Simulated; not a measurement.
Records of electronic-structure calculations.

Phonon-limited resistivity of LaCrGe3 (P6_3/mmc). It takes space group P6_3/mmc (No. 194, hexagonal). The conventional cell has a = 6.126 Å, b = 6.126 Å, c = 5.654 Å, α = 90.00°, β = 90.00°, γ = 120.00°. La has 12 Ge at 3.07 to 3.20 Å nearest. Nearest to Cr lie 6 Ge at 2.47 Å. Nearest to Ge lie 2 Cr at 2.47 Å and 2 Ge at 2.61 Å and 4 La at 3.07 to 3.20 Å. Farther neighbours are not listed. The calculation used DFT PBEsol, scalar-relativistic, plane waves, PAW; PAW set soft_1, with cutoff 420 eV, 4×4×4 k-mesh, Gaussian occupations, smearing width 0.15 eV, collinear spin, 8×8×8 scattering mesh, electron occupations off, 2×2×2 q-mesh, PAW set soft 1, starting moments 0 0 1.46 1.46 0 0 0 0 0 0 μB in one of its runs. The run is PBEsol, q 2×2×2, k 4×4×4, scattering 8×8×8, the coupling constant λ is spin up: 0.0790; spin down: 0.684 and the log mean phonon energy ħω_log is spin up: 26.3 meV; spin down: 18.1 meV. The states at the Fermi level are spin up: 0.651 states/eV/spin/cell; spin down: 4.65 states/eV/spin/cell and the resistivity at 300 K is 38.5, 38.5, 24.9 μΩ cm (xx, yy, zz). The Drude plasma energy is spin up: 1.27, 1.27, 1.89 eV (xx, yy, zz); spin down: 1.88, 1.88, 2.27 eV (xx, yy, zz). The resistivity times mean free path is 33.6, 33.6, 22.4 × 10⁻¹⁶ Ω m² (xx, yy, zz). The Hall coefficient at 300 K is -308 × 10⁻¹¹ m³/C. The change between its two finest scattering meshes is λ 31 %, resistivity at 300 K 18 % and the time of that run is 23 min. It took 6 runs, 1.8 h in all on 8 threads of Arm Neoverse V1, shared host (the runs of this entry). On the last rung that gave a resistivity at the base settings (q 2×2×2, k 4×4×4, scattering 8×8×8), LaCrGe3 (P6_3/mmc) has λ = 0.61 and a phonon-limited resistivity of 33.9 μΩ cm at 300 K. Spin-disorder or residual scattering, left out here, can add to the phonon part. The run is spin-polarised, with a total moment of 2.67 μB a cell (absolute 3.60). The program's warnings: phonon interpolation lacks quadrupole term. The resistivity is not converged: the component that moves most changes by 18 % between the two finest meshes at 300 K. In the run quoted no mode is imaginary at the wavevectors of the 2×2×2 mesh; wavevectors off that mesh are interpolated. Only scattering by harmonic phonons counts; impurities, grain boundaries, magnons and spin disorder and thermal expansion are left out. The magnetic order is the one started from and need not be the ground state.

```
La Cr Ge
1.0
     6.12646    0.00000    0.00000
    -3.06323    5.30567    0.00000
     0.00000    0.00000    5.65376
La Cr Ge
2 2 6
Direct
  0.33333 0.66667 0.75000
  0.66667 0.33333 0.25000
  0.00000 0.00000 0.00000
  0.00000 0.00000 0.50000
  0.19111 0.38223 0.25000
  0.80889 0.19111 0.75000
  0.61777 0.80889 0.25000
  0.80889 0.61777 0.75000
  0.19111 0.80889 0.25000
  0.38223 0.19111 0.75000
```

[Logs are printed without paths, hosts, clocks, repeated set-up lines and the standing remarks that a program may print on its own settings, such as how far it seeks lower states.]

[Hosts, paths, dates, database ids (printed as entryN), source tags and the programs' standing remarks are cut or masked in the printed files.]
